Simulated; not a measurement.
# Collinear magnetic orders of BaMn2As2

A self-consistent run ends on one state, which hangs on the start. Several orders of BaMn2As2 are therefore started and their energies compared.

Program: an electronic-structure code. Level of theory: PBEsol; plane-wave spin-polarised DFT, collinear, PAW, self-consistent single point; PAW set soft_1. Results are calculated unless marked as measured.

Experimental background.

“ARPES observation of Mn-pnictide hybridization and negligible band structure renormalization in BaMn2As2 and BaMn2Sb2” (2016, arxiv:1608.06110) quotes from earlier work for BaMn2As2, tetragonal 122 structure, isostructural to BaFe2As2 (earlier experiment): moment (ordered moment per Mn) 3.9 μB [Literature value cited in the discussion; measurement temperature not given].

## Step 1: Set-up

The structure is tetragonal, space group I4/mmm (No. 139). The conventional cell has a = 4.264 Å, b = 4.264 Å, c = 13.381 Å, α = 90.00°, β = 90.00°, γ = 90.00°. Nearest to Ba lie 8 As at 3.54 Å. Nearest to Mn lie 4 As at 2.61 Å. As has 4 Mn at 2.61 Å and 4 Ba at 3.54 Å nearest. Farther neighbours are not listed.

## Step 2: Start 1: ferro ++

The first start has every moment pointing the same way.

The input, input.yaml:

```yaml
crystal:
  lattice:
    - [-2.1318397545, 2.1318397545, 6.6904855244]
    - [2.1318397545, -2.1318397545, 6.6904855244]
    - [2.1318397545, 2.1318397545, -6.6904855244]
  atoms:
    - { symbol: Ba, position: [0.0, 0.0, 0.0] }
    - { symbol: Mn, position: [0.75, 0.25, 0.5], spin: 3.5 }
    - { symbol: Mn, position: [0.25, 0.75, 0.5], spin: 3.5 }
    - { symbol: As, position: [0.63807672, 0.63807672, 0.0] }
    - { symbol: As, position: [0.36192328, 0.36192328, 0.0] }
magnetization:
  spin_polarized: true
kpoints:
  mp_grid: { grid: [14, 14, 14] }
hamiltonian:
  xc: pbesol
  pseudopotentials: { kind: paw, paw: { folder: soft_1 }, xc_functional: pbe }
scf:
  occupations: { method: fermi_dirac, width: 0.1 }
  lower_state_search: "off"
checkpoint:
  write: ground.run
  compress: false
  write_wavefunctions: false
  write_every: 100000
output:
  write_density: true
  write_potential: true
  elf: true
  volumetric_format: npy
```

Launch:

```
$ dft run input.yaml --threads 4 --pin off --max-ram 8192MiB --backend cpu --events-out ev --progress --plain --runs-dir out
```

Numbers of over 12 decimals in the logs are rounded to 6 here.

The log of the run:

```text
basis.fft_grid_basis auto: the FFT boxes are laid along the combinations [[1, -1, 0], [0, 1, 0], [1, 0, 1]] of the cell's own vectors, 6.030, 7.338 and 4.264 Å long. The dense box has 45×50×30 points. Along the cell's own vectors, as sized, it would have 50×50×50, 1.85 times as many. Of the 16 symmetry operations that the crystal satisfies within crystal.symmetry.tolerance (time reversal apart; of a slab, those that  [...]
Engine: dft, aarch64-unknown-linux-gnu
Pseudopotentials: kind: paw
Pseudopotential: Ba, paw, valence charge 10, recommended cutoff 420 eV (normal), soft_1/Ba.paw
Pseudopotential: Mn, paw, valence charge 15, recommended cutoff 420 eV (normal), soft_1/Mn.paw
Pseudopotential: As, paw, valence charge 15, recommended cutoff 420 eV (normal), soft_1/As.paw
Functional definition: PBEsol
  exchange = pbesol_x
  correlation = pbesol_c
Crystal: 5 atoms, lattice volume = 121.626 Å³
Basis set: ecut = 420 eV, 2383 PW (Γ), FFT grids on a1−a2, a2, a1+a3
Bands: 47, of which v1, the nominal top of the filled ones, is band 35 counted from 1 (34 counted from 0)
Symmetry: 16 space group operations
Space group: I4/mmm (ITA 139), of the structure as read, at distance tolerance 5.0e-5 Å
Magnetic group: BNS 139.531 (UNI 1191), of the structure as read, at distance tolerance 5.0e-5 Å
k-points: 244 of 2744
Non-local potential: Ba, projectors of the file, l = 0: 3, l = 1: 2, l = 2: 2, l = 3: 2
Non-local potential: Mn, projectors of the file, l = 0: 3, l = 1: 2, l = 2: 3, l = 3: 1
Non-local potential: As, projectors of the file, l = 0: 2, l = 1: 2, l = 2: 3, l = 3: 1
PAW form: soft (Blöchl's): semilocal exchange-correlation on the pseudo side does not see the compensation charge
PAW frozen core: Ba, regenerated for the run's functional, and the local potential with it (the file was generated under x = pbe(κ = 0.804, μ = 0.219515), c = pbe(β = 0.066725))
PAW frozen core: Mn, regenerated for the run's functional, and the local potential with it (the file was generated under x = pbe(κ = 0.804, μ = 0.219515), c = pbe(β = 0.066725))
PAW frozen core: As, regenerated for the run's functional, and the local potential with it (the file was generated under x = pbe(κ = 0.804, μ = 0.219515), c = pbe(β = 0.066725))
PAW one-centre angular grid: Ba, 194 points (default); XC on 64 Gauss nodes
PAW one-centre angular grid: Mn, 590 points (default); XC on 64 Gauss nodes
PAW one-centre angular grid: As, 590 points (default); XC on 64 Gauss nodes
Initial density: superposition of atomic densities (chi_scale 0.1, normalization cell, long waves kept (reshape's long-wave potential 0.03 eV rms))
Starting moments: Σ|m| = 7 μB on 2 of 5 sites
Initial wavefunctions: pseudopotential atomic-orbital guess
Functional: x = pbesol(κ = 0.804, μ = 0.123457), c = pbesol(β = 0.046)
SCF iter   1: F=—  HF=-23230.108276 eV  |F-HF|=—  |Δ(HF+E_count)|=         —  Δρ=4.58e-2 (↑4.41e-2 ↓4.58e-2)  dr2=1.25e1  dr2_m=4.24e-2  M=6.233 μB ∫|m|=6.770 μB  β_m=0.30  ethr=3.10e-3  ⟨swp⟩=11.2  Hψ=109182  notcnv=0  defer=65
preconditioner: auto → Kerker (q_TF=auto, 2.488 Å⁻¹)  [metal: Δε(μ)=0.000 eV  Ē_g=8.088 eV  σ=0.100 eV  W_gap=0.00  n_scr=32 (ndim 8)  ℏωp=19.0 eV  f_vac=0.000  D(μ)=5.33/eV (n_scr^D=48)]
spin=Collinear: Kerker preconditioning applied to the charge; magnetization (m = ρ↑ − ρ↓) channel mixes plain (no charge-response kernel on spin).
SCF iter   2: F=—  HF=-23228.893738 eV  |F-HF|=—  |Δ(HF+E_count)|=    1.21e0  Δρ=2.03e-2 (↑1.40e-2 ↓2.03e-2)  dr2=2.13e0  dr2_m=7.02e-2  M=7.076 μB ∫|m|=7.494 μB  β_m=0.30  ethr=3.10e-3  ⟨swp⟩=3.0  Hψ=51752  notcnv=0  defer=663
Mixer restart at iter 2: flushing history
spin-set hold released at iteration 2 (the charge has settled, or the pull on large starting moments outlasts its swing): the magnetisation degrees of freedom join the quasi-Newton model from the next iteration; the mixer history was flushed
SCF iter   3: F=—  HF=-23228.580928 eV  |F-HF|=—  |Δ(HF+E_count)|=   3.13e-1  Δρ=1.53e-2 (↑1.53e-2 ↓1.12e-2)  dr2=9.79e-1  dr2_m=7.35e-2  M=7.109 μB ∫|m|=7.532 μB  β_m=0.43  ethr=3.04e-3  ⟨swp⟩=2.7  Hψ=32533  notcnv=0  defer=538
SCF iter   4: F=—  HF=-23228.398195 eV  |F-HF|=—  |Δ(HF+E_count)|=   1.83e-1  Δρ=1.19e-2 (↑7.99e-3 ↓1.19e-2)  dr2=4.63e-1  dr2_m=6.44e-2  M=7.366 μB ∫|m|=7.766 μB  β_m=0.43  ethr=1.40e-3  ⟨swp⟩=3.1  Hψ=30801  notcnv=0  defer=521
SCF iter   5: F=—  HF=-23228.315691 eV  |F-HF|=—  |Δ(HF+E_count)|=   8.25e-2  Δρ=7.75e-3 (↑3.79e-3 ↓7.75e-3)  dr2=1.46e-1  dr2_m=2.92e-2  M=7.625 μB ∫|m|=8.009 μB  β_m=0.80  ethr=6.61e-4  ⟨swp⟩=3.7  Hψ=41987  notcnv=0  defer=533
SCF iter   6: F=—  HF=-23228.307562 eV  |F-HF|=—  |Δ(HF+E_count)|=   8.13e-3  Δρ=1.04e-3 (↑8.88e-4 ↓1.04e-3)  dr2=1.17e-2  dr2_m=2.22e-5  M=7.800 μB ∫|m|=8.175 μB  β_m=0.69  ethr=2.08e-4  ⟨swp⟩=3.2  Hψ=37857  notcnv=0  defer=552
SCF iter   7: F=—  HF=-23228.302919 eV  |F-HF|=—  |Δ(HF+E_count)|=   4.64e-3  Δρ=7.75e-4 (↑3.97e-4 ↓7.75e-4)  dr2=2.02e-3  dr2_m=1.82e-4  M=7.774 μB ∫|m|=8.155 μB  β_m=0.84  ethr=1.67e-5  ⟨swp⟩=2.0  Hψ=36480  notcnv=0  defer=551
SCF iter   8: F=—  HF=-23228.302815 eV  |F-HF|=—  |Δ(HF+E_count)|=   1.05e-4  Δρ=4.21e-4 (↑4.21e-4 ↓2.39e-4)  dr2=1.12e-3  dr2_m=1.90e-5  M=7.765 μB ∫|m|=8.146 μB  β_m=0.92  ethr=2.89e-6  ⟨swp⟩=2.9  Hψ=36773  notcnv=0  defer=551
SCF iter   9: F=—  HF=-23228.302750 eV  |F-HF|=—  |Δ(HF+E_count)|=   6.42e-5  Δρ=3.02e-4 (↑3.02e-4 ↓1.93e-4)  dr2=3.90e-4  dr2_m=3.84e-6  M=7.754 μB ∫|m|=8.136 μB  β_m=0.96  ethr=1.60e-6  ⟨swp⟩=1.0  Hψ=22366  notcnv=0  defer=551
SCF iter  10: F=—  HF=-23228.302708 eV  |F-HF|=—  |Δ(HF+E_count)|=   4.22e-5  Δρ=3.42e-5 (↑3.42e-5 ↓2.28e-5)  dr2=3.74e-6  dr2_m=5.64e-7  M=7.748 μB ∫|m|=8.131 μB  β_m=0.98  ethr=5.57e-7  ⟨swp⟩=1.8  Hψ=23492  notcnv=0  defer=551
SCF iter  11: F=—  HF=-23228.302727 eV  |F-HF|=—  |Δ(HF+E_count)|=   1.87e-5  Δρ=9.58e-6 (↑5.51e-6 ↓9.58e-6)  dr2=3.41e-7  dr2_m=9.42e-9  M=7.746 μB ∫|m|=8.130 μB  β_m=0.99  ethr=5.35e-9  ⟨swp⟩=2.0  Hψ=30952  notcnv=0  defer=551
SCF iter  12: F=-23228.302727 eV  HF=-23228.302727 eV  |F-HF|=2.42e-9  |Δ(HF+E_count)|=   1.24e-8  Δρ=1.90e-6 (↑1.71e-6 ↓1.90e-6)  dr2=1.13e-8  dr2_m=1.79e-9  M=7.746 μB ∫|m|=8.130 μB  ethr=1.43e-10  ⟨swp⟩=12.0  Hψ=87502  notcnv=0
SCF 1 converged in 12 iterations: F = -23228.302727 eV  dr2 = 1.13e-8
  greatest PAW one-centre occupation: 1.000 electrons in one spin orbital (limit 2), on the Mn atom at site 2 (counted from 0), in its partial waves of l = 0
SCF converged after 12 iterations
Magnetization: 7.7464 μB (38.8732 up, 31.1268 down)
Absolute magnetization: 8.1313 μB (∫|ρ↑−ρ↓|, with the PAW one-centre terms)
Spin contamination: 0.2441 ħ² per cell (⟨S²⟩ above its minimum at these occupations)
Per-site moments (μB) at R_I (Å): [(0.048786, 1.458589), (3.587610, 1.074693), (3.587610, 1.074693), (-0.063542, 1.074693), (-0.063542, 1.074693)]
Free energy (F): -23228.302727 eV
Harris-Foulkes:  -23228.302727 eV  (|F-HF|=2.42e-9)
Internal energy: -23228.153084 eV  (E = F + TS)
E sigma→0 (E₀):  -23228.227906 eV
Entropy (-TS):   -0.149643 eV (-29.929 meV/atom)
Fermi energy:    9.925706 eV
--- Per-component energies (eV) ---
  E_band       = -1132.117550
  E_kinetic    = 980.017580
  E_local      = -11071.422098  (includes V_loc(G=0)·N_el)
  E_nonlocal   = 241.992593
  E_hartree    = 5121.146089
  E_xc         = -547.703984
  E_vxc        = -546.620774  (∫ρ·V_xc dr)
  E_paw        = -11655.330844  (= ΣΔE_a)
  E_vpaw       = -978.377108  (= ΣTr[D̂ρ^β])
  E_aug_tail   = 0.000184  (compensation charges beyond the density's cutoff)
  E_ewald      = -6299.276205
  E_core_change = 2.423599  (= ΣΔE_core)
  E_smearing   = -0.149643  (= −TS)
  E_closure    = -0.000000  (closes the sum)
  Σ components = -23228.302727   (vs F -23228.302727, Δ=0.00e0)
--- Band table (eV; the first three rows and the last of 488) ---
  k-point 0 ↑: bands = [... 31 lower, 7.5805, 7.6150, 8.2433, 8.5696, 8.5696, 8.8140, 10.3028, 10.8733, ... 8 higher]
  k-point 1 ↑: bands = [... 31 lower, 7.5979, 7.6258, 8.2058, 8.3420, 8.4992, 8.9446, 10.0753, 10.3342, ... 8 higher]
  k-point 2 ↑: bands = [... 31 lower, 7.6033, 7.6338, 8.0628, 8.1056, 8.3154, 9.0315, 9.7538, 9.8425, ... 8 higher]
  k-point 243 ↓: bands = [... 31 lower, 9.6575, 9.9090, 11.0747, 11.4814, 11.4814, 11.7956, 11.9710, 12.2945, ... 8 higher]
```

It took 64 s on 4 threads of Arm Neoverse V1, shared host; peak memory 1.8 GiB; 4 min of CPU time.

Site moment by atom:

```
atom  site moment (μB)
 Ba1              0.05
 Mn2              3.59
 Mn3              3.59
 As4             -0.06
 As5             -0.06
```

The run ends ferromagnetic, with moments up to 3.59 μB.

Spin density in the ac plane of the conventional cell at fractional y = 0.000, with atoms of Ba and Mn and As within 0.2 Å of it.

Values in e/Å³, 24 rows by 14 columns, each cell a mean:
```
0.0 0.0 0.0 0.0 0.0 0.0 0.0 0.0 0.0 0.0 0.0 0.0 0.0 0.0
0.0 0.0 0.0 0.0 0.0 0.0 0.0 0.0 0.0 0.0 0.0 0.0 0.0 0.0
0.0 0.0 0.0 0.0 0.0 0.0 0.0 0.0 0.0 0.0 0.0 0.0 0.0 0.0
0.0 0.0 0.0 0.0 0.0 0.0 0.1 0.1 0.0 0.0 0.0 0.0 0.0 0.0
0.0 0.0 0.0 0.0 0.1 0.2 0.6 0.7 0.4 0.2 0.1 0.0 0.0 0.0
0.0 0.0 0.0 0.1 0.3 1.2 3.8 5.2 2.4 0.6 0.1 0.0 0.0 0.0
0.0 0.0 0.0 0.0 0.2 0.8 2.6 3.5 1.7 0.4 0.1 0.0 0.0 0.0
0.0 0.0 0.0 0.0 0.0 0.1 0.3 0.3 0.2 0.1 0.0 0.0 0.0 0.0
0.0 0.0 0.0 0.0 0.0 0.0 0.0 0.0 0.0 0.0 0.0 0.0 0.0 0.0
0.0 0.0 0.0 0.0 0.0 0.0 0.0 0.0 0.0 0.0 0.0 0.0 0.0 0.0
0.0 0.0 0.0 0.0 0.0 0.0 0.0 0.0 0.0 0.0 0.0 0.0 0.0 0.0
0.0 0.0 0.0 0.0 0.0 0.0 0.0 0.0 0.0 0.0 0.0 0.0 0.0 0.0
0.0 0.0 0.0 0.0 0.0 0.0 0.0 0.0 0.0 0.0 0.0 0.0 0.0 0.0
0.0 0.0 0.0 0.0 0.0 0.0 0.0 0.0 0.0 0.0 0.0 0.0 0.0 0.0
0.0 0.0 0.0 0.0 0.0 0.0 0.0 0.0 0.0 0.0 0.0 0.0 0.0 0.0
0.0 0.0 0.0 0.0 0.0 0.0 0.1 0.1 0.0 0.0 0.0 0.0 0.0 0.0
0.0 0.0 0.0 0.0 0.1 0.2 0.5 0.7 0.4 0.1 0.0 0.0 0.0 0.0
0.0 0.0 0.0 0.1 0.3 1.2 3.9 5.3 2.4 0.6 0.1 0.0 0.0 0.0
0.0 0.0 0.0 0.1 0.2 0.8 2.6 3.5 1.6 0.5 0.1 0.0 0.0 0.0
0.0 0.0 0.0 0.0 0.1 0.1 0.3 0.3 0.2 0.1 0.0 0.0 0.0 0.0
0.0 0.0 0.0 0.0 0.0 0.0 0.0 0.0 0.0 0.0 0.0 0.0 0.0 0.0
0.0 0.0 0.0 0.0 0.0 0.0 0.0 0.0 0.0 0.0 0.0 0.0 0.0 0.0
0.0 0.0 0.0 0.0 0.0 0.0 0.0 0.0 0.0 0.0 0.0 0.0 0.0 0.0
0.0 0.0 0.0 0.0 0.0 0.0 0.0 0.0 0.0 0.0 0.0 0.0 0.0 0.0
```
Columns run along a (4.3 Å), rows up along c (13.4 Å), edges of the conventional cell, whose origin can differ from the input's. Atoms in or near the plane, at fractional coordinates: Ba at (0.00, 0.00), Mn at (0.50, 0.75), Mn at (0.50, 0.25), As at (0.00, 0.64), As at (0.00, 0.36).

Valence density in the ac plane of the conventional cell at fractional y = 0.000, with atoms of Ba and Mn and As within 0.2 Å of it. It is the smooth field of the valence electrons, not physical close to the nuclei.

Values in e/Å³, 24 rows by 14 columns, each cell a mean:
```
 1  1  1  1  0  0  0  0  0  0  0  1  1  1
 1  1  1  0  0  0  0  0  0  0  0  0  1  1
 0  0  0  0  0  0  0  0  0  0  0  0  0  0
 0  0  0  0  0  0  0  0  0  0  0  0  0  0
 0  0  0  0  0  1  2  2  1  0  0  0  0  0
 0  0  0  0  1  5 15 21 10  2  0  0  0  0
 0  0  0  0  1  3 10 14  7  2  0  0  0  0
 5  2  1  0  0  0  1  1  1  0  0  1  1  4
34 12  2  1  0  0  0  0  0  0  0  1  4 23
 6  3  1  0  0  0  0  0  0  0  0  0  1  4
 0  0  0  0  0  0  0  0  0  0  0  0  0  0
 0  0  0  0  0  0  0  0  0  0  0  0  0  0
 0  0  0  0  0  0  0  0  0  0  0  0  0  0
 1  0  0  0  0  0  0  0  0  0  0  0  0  1
16  6  1  0  0  0  0  0  0  0  0  1  2 11
28 10  2  0  0  0  0  0  0  0  0  1  4 19
 2  1  1  0  0  1  2  2  1  0  0  0  1  1
 0  0  0  0  1  5 15 21 10  2  0  0  0  0
 0  0  0  0  1  3 10 14  7  1  0  0  0  0
 0  0  0  0  0  0  1  1  0  0  0  0  0  0
 0  0  0  0  0  0  0  0  0  0  0  0  0  0
 0  0  0  0  0  0  0  0  0  0  0  0  0  0
 1  1  1  0  0  0  0  0  0  0  0  1  1  1
 1  1  1  1  0  0  0  0  0  0  0  1  1  1
```
Columns run along a (4.3 Å), rows up along c (13.4 Å), edges of the conventional cell, whose origin can differ from the input's. Atoms in or near the plane, at fractional coordinates: Ba at (0.00, 0.00), Mn at (0.50, 0.75), Mn at (0.50, 0.25), As at (0.00, 0.64), As at (0.00, 0.36).

ELF in the ac plane of the conventional cell at fractional y = 0.000, with atoms of Ba and Mn and As within 0.2 Å of it. It is the smooth field of the valence electrons, not physical close to the nuclei.

Ten even steps from '_' (0.03) to '@' (0.85), each cell a mean:
```
::**@@@@==________::##@@%%==
@@@@##==..__________::**%%@@
--::..____..........____..::
______..................____
..........::----::..........
----::..::++##%%**--..::----
****++--::==**##++--::==****
--++****==::::::::--++##**==
__::**####==::..--++####==..
==**##%%##==::..::++##%%##++
######**==..____..::++######
----::::..__________..::----
++====--..________..::--==++
##%%%%##++::..__..--**##%%##
::==##%%##==::..--**####**--
..::**##**--....::++####==..
++****++--::----::::==****++
++++==::::==##%%**--::--++++
--::::..::==**##++--....::--
............::::::..........
______................______
++==::..____......____..--++
%%@@%%**::__________==##@@%%
__==@@@@++..______::##@@##..
```
Columns run along a (4.3 Å), rows up along c (13.4 Å), edges of the conventional cell, whose origin can differ from the input's. Atoms in or near the plane, at fractional coordinates: Ba at (0.00, 0.00), Mn at (0.50, 0.75), Mn at (0.50, 0.25), As at (0.00, 0.64), As at (0.00, 0.36).

## Step 3: Start 2: antiferro +−

Now an order with opposed moments, at the same cutoff and smearing.

input.yaml: that of step 2 with these lines changed.

```diff
@@ -8,3 +8,3 @@
     - { symbol: Mn, position: [0.75, 0.25, 0.5], spin: 3.5 }
-    - { symbol: Mn, position: [0.25, 0.75, 0.5], spin: 3.5 }
+    - { symbol: Mn, position: [0.25, 0.75, 0.5], spin: -3.5 }
     - { symbol: As, position: [0.63807672, 0.63807672, 0.0] }
@@ -26,6 +26 @@
   write_every: 100000
-output:
-  write_density: true
-  write_potential: true
-  elf: true
-  volumetric_format: npy
```

The log of the run:

```text
[...]
Crystal: 5 atoms, lattice volume = 121.626 Å³
Basis set: ecut = 420 eV, 2383 PW (Γ), FFT grids on a1+a3, a2+a3, a3
Bands: 47, of which v1, the nominal top of the filled ones, is band 35 counted from 1 (34 counted from 0)
Symmetry: 8 space group operations
[...]
k-points: 244 of 2744 (time reversal used)
[...]
Starting moments: Σ|m| = 7 μB on 2 of 5 sites
Starting magnetic order: antiferromagnet; an inversion exchanges its spin sublattices: spin-degenerate at every k-point
[...]
SCF iter   1: F=—  HF=-23230.418454 eV  |F-HF|=—  |Δ(HF+E_count)|=         —  Δρ=4.13e-2 (↑4.13e-2 ↓4.13e-2)  dr2=1.04e1  dr2_m=2.88e-2  M=-0.000 μB ∫|m|=7.007 μB  β_m=0.30  ethr=3.10e-3  ⟨swp⟩=10.1  Hψ=109898  notcnv=0  defer=233
[...]
SCF iter  16: F=-23228.998630 eV  HF=-23228.998630 eV  |F-HF|=7.35e-9  |Δ(HF+E_count)|=   3.50e-7  Δρ=1.36e-6 (↑1.36e-6 ↓1.03e-6)  dr2=8.18e-9  dr2_m=6.09e-11  M=-0.000 μB ∫|m|=8.206 μB  ethr=7.65e-11  ⟨swp⟩=1.0  Hψ=65683  notcnv=0
SCF 1 converged in 16 iterations: F = -23228.998630 eV  dr2 = 8.18e-9
[...]
SCF converged after 16 iterations
an eigenvalue changed by more than its tolerance at an iteration that met the thresholds in force, so the SCF went on 2 times, its first undamped step at iteration 14: the last check found none over its tolerance
Magnetization: -0.0000 μB (35.0000 up, 35.0000 down)
Absolute magnetization: 8.2097 μB (∫|ρ↑−ρ↓|, with the PAW one-centre terms)
[...]
Per-site moments (μB) at R_I (Å): [(3.5116022984349564e-7, 1.458589), (3.670170, 1.074693), (-3.670176, 1.074693), (2.3813105030843315e-6, 1.074693), (2.381310503273398e-6, 1.074693)]
Free energy (F): -23228.998630 eV
[...]
Internal energy: -23228.979234 eV  (E = F + TS)
E sigma→0 (E₀):  -23228.988932 eV
Entropy (-TS):   -0.019396 eV (-3.879 meV/atom)
Fermi energy:    9.981401 eV
[...]
```

Wall time 2.2 min (4 threads); peak memory 1.9 GiB; 8.5 min of CPU time.

Site moment by atom:

```
atom  site moment (μB)
 Ba1              0.00
 Mn2              3.67
 Mn3             -3.67
 As4              0.00
 As5              0.00
```

The run ends antiferromagnetic, with moments up to 3.67 μB, 139 meV an atom below the first run in free energy.

(Continued in part 2 of 2.)

[Logs and program files are shortened in this print: banners, set-up blocks, solver, clock and traceback lines can be left out without a mark of their own.]

[Logs are printed without paths, hosts, clocks, repeated set-up lines and the standing remarks that a program may print on its own settings, such as how far it seeks lower states.]

[Hosts, paths, dates, database ids (printed as entryN), source tags and the programs' standing remarks are cut or masked in the printed files.]

[Where a cell is said to come from a database of computed structures, the database is the Materials Project.]
